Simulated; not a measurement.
## SrAl2S4 (Cccm): V_S (site 2), q = −1

How does the lattice of SrAl2S4 (Cccm) respond to V_S (site 2) at charge −1, and which states lie at the filling edge? The model is a cell of 56 host atoms with 1 S taken out.

Method: plane-wave PAW DFT, PBEsol; relaxation and single points of a defect supercell at fixed charge in a uniform background.

### Step 1. Starting point

The cell holds 55 atoms: 8 Sr, 16 Al and 31 S. Its edges and angles: a = 14.695 Å, b = 11.978 Å, c = 11.937 Å, α = 75.8°, β = 52.2°, γ = 52.0°. It derives from SrAl2S4 (space group Cccm). Nearest the centre at fractional (0.417, 0.417, 0.833): Al12 at 2.27 Å, Al14 at 2.27 Å, Sr6 at 3.11 Å, Sr8 at 3.11 Å, S48 at 3.44 Å, S52 at 3.45 Å, S49 at 3.45 Å, S30 at 3.75 Å. The cell carries charge −1.

Known beforehand: the electronic dielectric constant, (5.15, 4.65, 4.64), and the static one, (9.32, 8.46, 7.92), from a response run on this crystal (DFPT, PBEsol) at that run's own cell.

The cell's shortest repeat is 11.8 Å.

Spin is on, and the cell's moment is fixed at 1 μB.

### Step 2. Relaxation, PBEsol

Random displacements of about 0.05 Å break the site symmetry at the start, so that the relaxation can reach a distorted minimum if there is one. Forces are taken at one point at (¼, ¼, ¼). The cell holds 1 electron more than the neutral one, with a uniform background that keeps it neutral on the whole. The electron count is odd, so at least one spin is unpaired; this run locks the moment at 1 μB.

Input file qm1_M1.relax/input.yaml:

```yaml
crystal:
  lattice:
    - [0.0, 10.36681709, 10.41477452]
    - [5.91708563, 0.0, 10.41477452]
    - [5.91708563, 10.36681709, 0.0]
  atoms:
    - { symbol: Sr, position: [0.375, 0.875, 0.125] }
    - { symbol: Sr, position: [0.375, 0.875, 0.625] }
    - { symbol: Sr, position: [0.875, 0.375, 0.125] }
    - { symbol: Sr, position: [0.875, 0.375, 0.625] }
    - { symbol: Sr, position: [0.125, 0.625, 0.375] }
    - { symbol: Sr, position: [0.125, 0.625, 0.875] }
    - { symbol: Sr, position: [0.625, 0.125, 0.375] }
    - { symbol: Sr, position: [0.625, 0.125, 0.875] }
    - { symbol: Al, position: [0.11860939, 0.88139061, 0.11981368] }
    - { symbol: Al, position: [0.11860939, 0.88139061, 0.61981368] }
    - { symbol: Al, position: [0.61860939, 0.38139061, 0.11981368] }
    - { symbol: Al, position: [0.61860939, 0.38139061, 0.61981368] }
    - { symbol: Al, position: [0.38139061, 0.61860939, 0.38018632] }
    - { symbol: Al, position: [0.38139061, 0.61860939, 0.88018632] }
    - { symbol: Al, position: [0.88139061, 0.11860939, 0.38018632] }
    - { symbol: Al, position: [0.88139061, 0.11860939, 0.88018632] }
    - { symbol: Al, position: [0.36981368, 0.13018632, 0.36860939] }
    - { symbol: Al, position: [0.36981368, 0.13018632, 0.86860939] }
    - { symbol: Al, position: [0.86981368, 0.63018632, 0.36860939] }
    - { symbol: Al, position: [0.86981368, 0.63018632, 0.86860939] }
    - { symbol: Al, position: [0.13018632, 0.36981368, 0.13139061] }
    - { symbol: Al, position: [0.13018632, 0.36981368, 0.63139061] }
    - { symbol: Al, position: [0.63018632, 0.86981368, 0.13139061] }
    - { symbol: Al, position: [0.63018632, 0.86981368, 0.63139061] }
    - { symbol: S, position: [0.32363615, 0.67636385, 0.09106717] }
    - { symbol: S, position: [0.32363615, 0.67636385, 0.59106717] }
    - { symbol: S, position: [0.82363615, 0.17636385, 0.09106717] }
    - { symbol: S, position: [0.82363615, 0.17636385, 0.59106717] }
    - { symbol: S, position: [0.17636385, 0.82363615, 0.40893283] }
    - { symbol: S, position: [0.17636385, 0.82363615, 0.90893283] }
    - { symbol: S, position: [0.67636385, 0.32363615, 0.40893283] }
    - { symbol: S, position: [0.67636385, 0.32363615, 0.90893283] }
    - { symbol: S, position: [0.34106717, 0.15893283, 0.07363615] }
    - { symbol: S, position: [0.34106717, 0.15893283, 0.57363615] }
    - { symbol: S, position: [0.84106717, 0.65893283, 0.07363615] }
    - { symbol: S, position: [0.84106717, 0.65893283, 0.57363615] }
    - { symbol: S, position: [0.15893283, 0.34106717, 0.42636385] }
    - { symbol: S, position: [0.15893283, 0.34106717, 0.92636385] }
    - { symbol: S, position: [0.65893283, 0.84106717, 0.42636385] }
    - { symbol: S, position: [0.65893283, 0.84106717, 0.92636385] }
    - { symbol: S, position: [0.41743096, 0.91743096, 0.33256904] }
    - { symbol: S, position: [0.41743096, 0.91743096, 0.83256904] }
    - { symbol: S, position: [0.91743096, 0.41743096, 0.33256904] }
    - { symbol: S, position: [0.91743096, 0.41743096, 0.83256904] }
    - { symbol: S, position: [0.08256904, 0.08256904, 0.16743096] }
    - { symbol: S, position: [0.08256904, 0.08256904, 0.66743096] }
    - { symbol: S, position: [0.58256904, 0.58256904, 0.16743096] }
    - { symbol: S, position: [0.58256904, 0.58256904, 0.66743096] }
    - { symbol: S, position: [0.08256904, 0.58256904, 0.16743096] }
    - { symbol: S, position: [0.08256904, 0.58256904, 0.66743096] }
    - { symbol: S, position: [0.58256904, 0.08256904, 0.16743096] }
    - { symbol: S, position: [0.58256904, 0.08256904, 0.66743096] }
    - { symbol: S, position: [0.41743096, 0.41743096, 0.33256904] }
    - { symbol: S, position: [0.91743096, 0.91743096, 0.33256904] }
    - { symbol: S, position: [0.91743096, 0.91743096, 0.83256904] }
  host:
    repeats: [1, 1, 1]
    atoms:
      - { symbol: Sr, position: [0.375, 0.875, 0.125] }
      - { symbol: Sr, position: [0.375, 0.875, 0.625] }
      # ... 54 more atoms of the perfect host
total_charge: -1
basis:
  ecutwfc: 420
  xc_grid: 2
hamiltonian:
  xc: pbesol
kpoints:
  mp_grid: { grid: [1, 1, 1], shift: [0.25, 0.25, 0.25] }
magnetization:
  spin_polarized: true
  initial_magnetization: 1
  spin_locking: { lock_magnetization: hard }
scf:
  occupations: { method: fixed }
  max_iter: 80
output:
  forces: true
  charged_corrections:
    epsilon: [5.15, 4.65, 4.64]
    static_epsilon: [9.32, 8.46, 7.92]
    defect_position: [0.417431, 0.417431, 0.832569]
relax:
  f_tol: 0.02
  max_steps: 80
  random_displacement: { amplitude: 0.05, seed: 1852 }
checkpoint:
  write: "../qm1_M1.relax.run"
  compress: false
  write_wavefunctions: true
  write_every: 100000
```

Command:

```bash
dft run input.yaml --threads 4 --pin off --max-ram 7536MiB --backend cpu --events-out ev --progress --plain --runs-dir out
```

Numbers of over 12 decimals in the logs are rounded to 6 here.

Output:

```text
[... repeated set-up lines and file paths are left out, and long positions are rounded to six places ...]
Engine: dft, aarch64-unknown-linux-gnu
Pseudopotentials: kind: paw
Pseudopotential: Sr, paw, valence charge 10, recommended cutoff 420 eV (normal), Sr.paw
Pseudopotential: Al, paw, valence charge 3, recommended cutoff 420 eV (normal), Al.paw
Pseudopotential: S, paw, valence charge 6, recommended cutoff 420 eV (normal), S.paw
Functional definition: PBEsol
  exchange = pbesol_x
  correlation = pbesol_c
Crystal: 55 atoms, lattice volume = 1277.713 Å³
Basis set: ecut = 420 eV, 24919 PW (Γ), exchange–correlation on 200×162×160 points (8 copies of the dense FFT grid, shifted against one another)
Bands: 213, of which v1, the nominal top of the filled ones, is band 158 counted from 1 (157 counted from 0)
Symmetry: 1 space group operations
k-points: 1
Non-local potential: Sr, projectors of the file, l = 0: 3, l = 1: 2, l = 2: 2
Non-local potential: Al, projectors of the file, l = 0: 2, l = 1: 2, l = 2: 1
Non-local potential: S, projectors of the file, l = 0: 2, l = 1: 2, l = 2: 2
PAW form: soft (Blöchl's): semilocal exchange-correlation on the pseudo side does not see the compensation charge
PAW frozen core: Sr, regenerated for the run's functional, and the local potential with it (the file was generated under x = pbe(κ = 0.804, μ = 0.219515), c = pbe(β = 0.066725))
PAW frozen core: Al, regenerated for the run's functional, and the local potential with it (the file was generated under x = pbe(κ = 0.804, μ = 0.219515), c = pbe(β = 0.066725))
PAW frozen core: S, regenerated for the run's functional, and the local potential with it (the file was generated under x = pbe(κ = 0.804, μ = 0.219515), c = pbe(β = 0.066725))
PAW one-centre angular grid: Sr, 110 points (default); XC on 64 Gauss nodes
PAW one-centre angular grid: Al, 110 points (default); XC on 64 Gauss nodes
PAW one-centre angular grid: S, 110 points (default); XC on 64 Gauss nodes
Initial density: superposition of atomic densities (chi_scale 0.1, normalization cell, long waves kept (reshape's long-wave potential 0.09 eV rms))
Starting moments: Σ|m| = 1 μB on 55 of 55 sites
Initial wavefunctions: pseudopotential atomic-orbital guess
Functional: x = pbesol(κ = 0.804, μ = 0.123457), c = pbesol(β = 0.046)
SCF iter   1: F=—  HF=-63842.756239 eV  |F-HF|=—  |Δ(HF+E_count)|=         —  Δρ=1.78e-2 (↑1.78e-2 ↓1.78e-2)  dr2=2.89e1  dr2_m=2.78e-2  M=1.000 μB ∫|m|=1.005 μB  β_m=0.30  ethr=3.10e-3  ⟨swp⟩=9.0  Hψ=1534  notcnv=0  defer=100
preconditioner: auto → Resta (q_TF=auto, 2.160 Å⁻¹)  ε∞=4.0  [insulator: Δε(μ)=0.198 eV  Ē_g=9.542 eV  n_scr=192 (ndim 8)  ℏωp=16.5 eV  f_vac=0.000  ε∞_Penn≈4.0]
spin=Collinear: Resta preconditioning applied to the charge; magnetization (m = ρ↑ − ρ↓) channel mixes plain (no charge-response kernel on spin).
SCF iter   2: F=—  HF=-63837.495070 eV  |F-HF|=—  |Δ(HF+E_count)|=    5.26e0  Δρ=1.28e-2 (↑1.27e-2 ↓1.28e-2)  dr2=1.47e1  dr2_m=1.41e-2  M=1.000 μB ∫|m|=1.010 μB  β_m=0.65  ethr=3.10e-3  ⟨swp⟩=4.0  Hψ=773  notcnv=0  defer=104
SCF iter   3: F=—  HF=-63832.211762 eV  |F-HF|=—  |Δ(HF+E_count)|=    5.28e0  Δρ=2.13e-3 (↑2.12e-3 ↓2.13e-3)  dr2=2.74e-1  dr2_m=6.55e-4  M=1.000 μB ∫|m|=1.060 μB  β_m=0.80  ethr=3.10e-3  ⟨swp⟩=4.0  Hψ=1127  notcnv=0  defer=106
SCF iter   4: F=—  HF=-63832.249911 eV  |F-HF|=—  |Δ(HF+E_count)|=   3.81e-2  Δρ=5.81e-4 (↑5.81e-4 ↓5.41e-4)  dr2=3.35e-2  dr2_m=7.24e-5  M=1.000 μB ∫|m|=1.075 μB  β_m=0.84  ethr=8.69e-5  ⟨swp⟩=4.5  Hψ=726  notcnv=0  defer=107
SCF iter   5: F=—  HF=-63832.262146 eV  |F-HF|=—  |Δ(HF+E_count)|=   1.22e-2  Δρ=2.01e-4 (↑2.01e-4 ↓1.92e-4)  dr2=5.32e-3  dr2_m=4.54e-6  M=1.000 μB ∫|m|=1.075 μB  β_m=0.92  ethr=1.06e-5  ⟨swp⟩=4.0  Hψ=509  notcnv=0  defer=107
SCF iter   6: F=—  HF=-63832.268923 eV  |F-HF|=—  |Δ(HF+E_count)|=   6.78e-3  Δρ=8.85e-5 (↑8.85e-5 ↓8.37e-5)  dr2=1.24e-3  dr2_m=1.44e-6  M=1.000 μB ∫|m|=1.076 μB  β_m=0.96  ethr=1.69e-6  ⟨swp⟩=3.0  Hψ=595  notcnv=0  defer=107
SCF iter   7: F=—  HF=-63832.270518 eV  |F-HF|=—  |Δ(HF+E_count)|=   1.59e-3  Δρ=3.34e-5 (↑3.34e-5 ↓3.05e-5)  dr2=1.28e-4  dr2_m=4.80e-7  M=1.000 μB ∫|m|=1.076 μB  β_m=0.98  ethr=3.94e-7  ⟨swp⟩=3.5  Hψ=621  notcnv=0  defer=107
SCF iter   8: F=—  HF=-63832.270704 eV  |F-HF|=—  |Δ(HF+E_count)|=   1.86e-4  Δρ=1.20e-5 (↑1.20e-5 ↓1.10e-5)  dr2=1.48e-5  dr2_m=3.86e-8  M=1.000 μB ∫|m|=1.076 μB  β_m=0.99  ethr=4.06e-8  ⟨swp⟩=2.5  Hψ=531  notcnv=0  defer=107
SCF iter   9: F=-63832.270724 eV  HF=-63832.270724 eV  |F-HF|=6.92e-8  |Δ(HF+E_count)|=   2.01e-5  Δρ=3.35e-6 (↑3.35e-6 ↓3.17e-6)  dr2=1.01e-6  dr2_m=2.81e-9  M=1.000 μB ∫|m|=1.076 μB  ethr=3.17e-9  ⟨swp⟩=6.0  Hψ=1365  notcnv=0
SCF 1 converged in 9 iterations: F = -63832.270724 eV  dr2 = 1.01e-6
  greatest PAW one-centre occupation: 0.986 electrons in one spin orbital (limit 2), on the Sr atom at site 0 (counted from 0), in its partial waves of l = 0
relax step   1: F+E_penalty+E_count = -63832.27072425 eV  Δ(F+E_penalty+E_count) = +0.000e0 eV  max|allowed force component| = 2.309e0 eV/Å  Δτ_max = 0.0000 Å  (9 SCF iters, dr2 threshold 1.00e-5 eV, accepted)
[... the SCF cycles and remarks between the steps are left out from here to the last step ...]
relax step   2: F+E_penalty+E_count = -63833.39471717 eV  Δ(F+E_penalty+E_count) = -1.124e0 eV  max|allowed force component| = 8.186e-1 eV/Å  Δτ_max = 0.1947 Å  (6 SCF iters, dr2 threshold 1.00e-4 eV, accepted)
relax step   3: F+E_penalty+E_count = -63833.69567878 eV  Δ(F+E_penalty+E_count) = -3.010e-1 eV  max|allowed force component| = 1.350e-1 eV/Å  Δτ_max = 0.1937 Å  (6 SCF iters, dr2 threshold 4.19e-5 eV, accepted)
relax step   4: F+E_penalty+E_count = -63833.72172801 eV  Δ(F+E_penalty+E_count) = -2.605e-2 eV  max|allowed force component| = 8.617e-2 eV/Å  Δτ_max = 0.0464 Å  (6 SCF iters, dr2 threshold 1.14e-6 eV, accepted)
relax step   5: F+E_penalty+E_count = -63833.73225264 eV  Δ(F+E_penalty+E_count) = -1.052e-2 eV  max|allowed force component| = 4.868e-2 eV/Å  Δτ_max = 0.0877 Å  (8 SCF iters, dr2 threshold 4.64e-7 eV, accepted)
relax step   6: F+E_penalty+E_count = -63833.73695331 eV  Δ(F+E_penalty+E_count) = -4.701e-3 eV  max|allowed force component| = 3.735e-2 eV/Å  Δτ_max = 0.0202 Å  (6 SCF iters, dr2 threshold 7.56e-7 eV, accepted)
relax step   7: F+E_penalty+E_count = -63833.73754604 eV  Δ(F+E_penalty+E_count) = -5.927e-4 eV  max|allowed force component| = 2.806e-2 eV/Å  Δτ_max = 0.0121 Å  (6 SCF iters, dr2 threshold 4.45e-7 eV, accepted)
relax step   8: F+E_penalty+E_count = -63833.73783442 eV  Δ(F+E_penalty+E_count) = -2.884e-4 eV  max|allowed force component| = 1.804e-2 eV/Å  Δτ_max = 0.0106 Å  (5 SCF iters, dr2 threshold 4.44e-7 eV, accepted)
iter 1 solved again at ethr=2.48e-11 eV; its pass at ethr=3.10e-3 eV (dr2=7.80e-8 eV) is discarded
SCF iter   1: F=—  HF=-63833.737834 eV  |F-HF|=—  |Δ(HF+E_count)|=         —  Δρ=9.94e-7 (↑9.94e-7 ↓9.92e-7)  dr2=7.80e-8  dr2_m=3.51e-10  M=1.000 μB ∫|m|=1.098 μB  β_m=0.30  ethr=2.48e-11  ⟨swp⟩=1.0  Hψ=1010  notcnv=0  defer=97
SCF iter   2: F=-63833.737834 eV  HF=-63833.737834 eV  |F-HF|=4.35e-8  |Δ(HF+E_count)|=   2.26e-8  Δρ=7.69e-7 (↑7.69e-7 ↓7.67e-7)  dr2=4.81e-8  dr2_m=1.97e-10  M=1.000 μB ∫|m|=1.098 μB  ethr=2.48e-11  ⟨swp⟩=3.0  Hψ=778  notcnv=0
SCF 9 converged in 2 iterations: F = -63833.737834 eV  dr2 = 4.81e-8
relax step   9: F+E_penalty+E_count = -63833.73783443 eV  Δ(F+E_penalty+E_count) = -1.117e-8 eV  max|allowed force component| = 1.804e-2 eV/Å  Δτ_max = 0.0000 Å  (2 SCF iters, accepted)
NSCF: frozen V_eff on 1 k-points
the band table was solved once a step of the walk had ended and its energy, with any forces and stress, was formed, with the checks that follow a solve (2367 applications of the Hamiltonian). They found nothing against the state; [...]
SCF converged after 2 iterations
Magnetization: 1.0000 μB (158.0000 up, 157.0000 down)
Absolute magnetization: 1.0990 μB (∫|ρ↑−ρ↓|, with the PAW one-centre terms)
Spin contamination: 0.0056 ħ² per cell (⟨S²⟩ above its minimum at these occupations)
Per-site moments (μB) at R_I (Å): [(0.00284389, 1.262964), (0.00220975, 1.239160), (0.00274387, 1.263274), [... 52 left out ...]
Free energy (F): -63833.737834 eV
Harris-Foulkes:  -63833.737834 eV  (|F-HF|=4.35e-8)
Internal energy: -63833.737834 eV  (E = F + TS)
E sigma→0 (E₀):  -63833.737834 eV
Fermi energy:    7.213897 (↑ 7.213897, ↓ 5.548491) eV
--- Per-component energies (eV) ---
  E_band       = -1015.886075
  E_kinetic    = 5681.026745
  E_local      = -10375.129054  (includes V_loc(G=0)·N_el)
  E_nonlocal   = 2676.271472
  E_hartree    = 3025.582053
  E_xc         = -5010.239394
  E_vxc        = -4501.890803  (∫ρ·V_xc dr)
  E_paw        = -46543.358348  (= ΣΔE_a)
  E_vpaw       = -547.326986  (= ΣTr[D̂ρ^β])
  E_aug_tail   = -0.000001  (compensation charges beyond the density's cutoff)
  E_ewald      = -13291.192740
  E_core_change = 3.301432  (= ΣΔE_core)
  E_smearing   = -0.000000  (= −TS)
  E_closure    = -0.000000  (closes the sum)
  E_deformation_potential = -12.107046  (in the stress; not in F)
  Σ components = -63833.737834   (vs F -63833.737834, Δ=0.00e0)
--- Forces (eV/Å), atoms counted from 1 ---
  atom   1  Sr     0.00281354     0.00083801    -0.00049325
  atom   2  Sr    -0.00058020    -0.01668365     0.00600030
  [... 3 atoms left out ...]
  atom   6  Sr     0.00037041    -0.00871082    -0.00032573
  [... 1 atom left out ...]
  atom   8  Sr    -0.00200199     0.00784974     0.00072513
  [... 3 atoms left out ...]
  atom  12  Al    -0.00427473    -0.00164840     0.00319385
  [... 1 atom left out ...]
  atom  14  Al     0.00512907     0.00227047     0.00405715
  [... 3 atoms left out ...]
  atom  18  Al     0.00255075    -0.00061857    -0.00139209
  [... 9 atoms left out ...]
  atom  28  S      0.01803756    -0.00582140    -0.00268956
  [... 1 atom left out ...]
  atom  30  S     -0.01661464     0.00616788    -0.00207086
  [... 17 atoms left out ...]
  atom  48  S     -0.00072774    -0.00040892    -0.00714690
  atom  49  S     -0.00462387     0.00345769    -0.00185857
  [... 2 atoms left out ...]
  atom  52  S      0.00519835    -0.00182369    -0.00221042
  [... 3 atoms left out ...]
  max |Σ_I F_I| component: 2.09e-5 eV/Å
--- Charged-cell corrections in eV (Makov–Payne, q = -1.000 e, ε = [9.320, 8.460, 7.920]) ---
  F (periodic)     = -63833.737834  (uncorrected; the corrections below are reported, never added to it)
  E_corr1          = +0.223219  (monopole, q²α_M/2ε̄L, of the cell on which ε is isotropic)
  F Makov-Payne    = -63833.514615  (F + E_corr1; no measured alignment; for a localised charge, not one spread in a band: unchecked)
  no potential alignment in this run, which stands beside a crystal: run the host's input off dft write-host-input, and read the two finished runs by dft place-levels (neither reads a slab, a wire or a sheet, whose cell leaves a vacuum)
--- Band table (eV) ---
  k-point 0 ↑: bands = ["-29.3471", "-29.3462", "-29.2502", "-29.2489", [... 205 left out ...] "10.4923", "10.5132", "10.5660", "10.6120"]
  k-point 0 ↓: bands = ["-29.3454", "-29.3445", "-29.2499", "-29.2487", [... 205 left out ...] "10.5047", "10.5435", "10.5808", "10.6322"]
--- Relaxed structure (9 steps of the walk, 9 accepted, 0 SCFs on fresh bases) ---
  F+E_penalty+E_count = -63833.73783443 eV   max|allowed force component| = 1.804e-2 eV/Å
  atoms:
    - { symbol: Sr, position: [0.374687, 0.872219, 0.122170] }
    - { symbol: Sr, position: [0.377917, 0.866780, 0.629583] }
    [... 3 atoms left out ...]
    - { symbol: Sr, position: [0.121781, 0.634331, 0.879587] }
    [... 1 atom left out ...]
    - { symbol: Sr, position: [0.634389, 0.121246, 0.864354] }
    [... 3 atoms left out ...]
    - { symbol: Al, position: [0.599268, 0.369388, 0.652645] }
    [... 1 atom left out ...]
    - { symbol: Al, position: [0.367550, 0.601934, 0.878550] }
    [... 3 atoms left out ...]
    - { symbol: Al, position: [0.371153, 0.132176, 0.866913] }
    [... 9 atoms left out ...]
    - { symbol: S, position: [0.838798, 0.164603, 0.586447] }
    [... 1 atom left out ...]
    - { symbol: S, position: [0.162854, 0.841287, 0.910412] }
    [... 17 atoms left out ...]
    - { symbol: S, position: [0.575817, 0.577241, 0.673840] }
    - { symbol: S, position: [0.085078, 0.583512, 0.165298] }
    [... 2 atoms left out ...]
    - { symbol: S, position: [0.584371, 0.083501, 0.665902] }
    [... 3 atoms left out ...]
```

The job ended after 3.6 min (4 threads of Arm Neoverse V1, shared host; peak memory 3.1 GiB).

Step by step:

```tsv
step	energy less that of the first step (eV)	largest force component (eV/Å)
1	0.0000	2.3091
2	-1.1240	0.8186
3	-1.4250	0.1350
4	-1.4510	0.0862
5	-1.4615	0.0487
6	-1.4662	0.0374
7	-1.4668	0.0281
8	-1.4671	0.0180
9	-1.4671	0.0180
```

The atoms that moved most (Å, from the sites as typed, ahead of the random displacement, the mean shift of all atoms taken out):

```tsv
atom	dx	dy	dz	length
Al12	0.121	0.143	-0.317	0.368
Al14	-0.110	-0.158	-0.309	0.364
S30	0.111	-0.122	0.052	0.173
S28	-0.099	0.112	0.044	0.156
S48	0.004	-0.001	-0.117	0.117
Sr8	-0.087	-0.010	0.068	0.111
Sr6	0.080	0.017	0.073	0.110
S25	-0.055	-0.086	-0.032	0.107
```

The largest force component ends at 0.0180 eV/Å, within the tolerance of 0.02 eV/Å. The energy fell by 1.47 eV, counted from the randomly displaced start.

The atoms nearest to the centre after the run:

```tsv
atom	distance (Å)
Al12	1.939
Al14	1.956
Sr6	3.123
Sr8	3.127
S48	3.314
S49	3.422
S52	3.435
Al18	3.761
Al21	3.768
S25	3.807
S31	3.809
```

(Part 1 of 2 ends here.)

[Logs are printed without paths, hosts, clocks, repeated set-up lines and the standing remarks that a program may print on its own settings, such as how far it seeks lower states.]

[Hosts, paths, dates, database ids (printed as entryN), source tags and the programs' standing remarks are cut or masked in the printed files.]

[A defect's name tells the site on which it was built; relaxed atoms can leave that site.]

[For some hosts the program warned that the k-mesh of the response run may be too coarse for force constants and the static dielectric constant; such warnings are not shown here.]
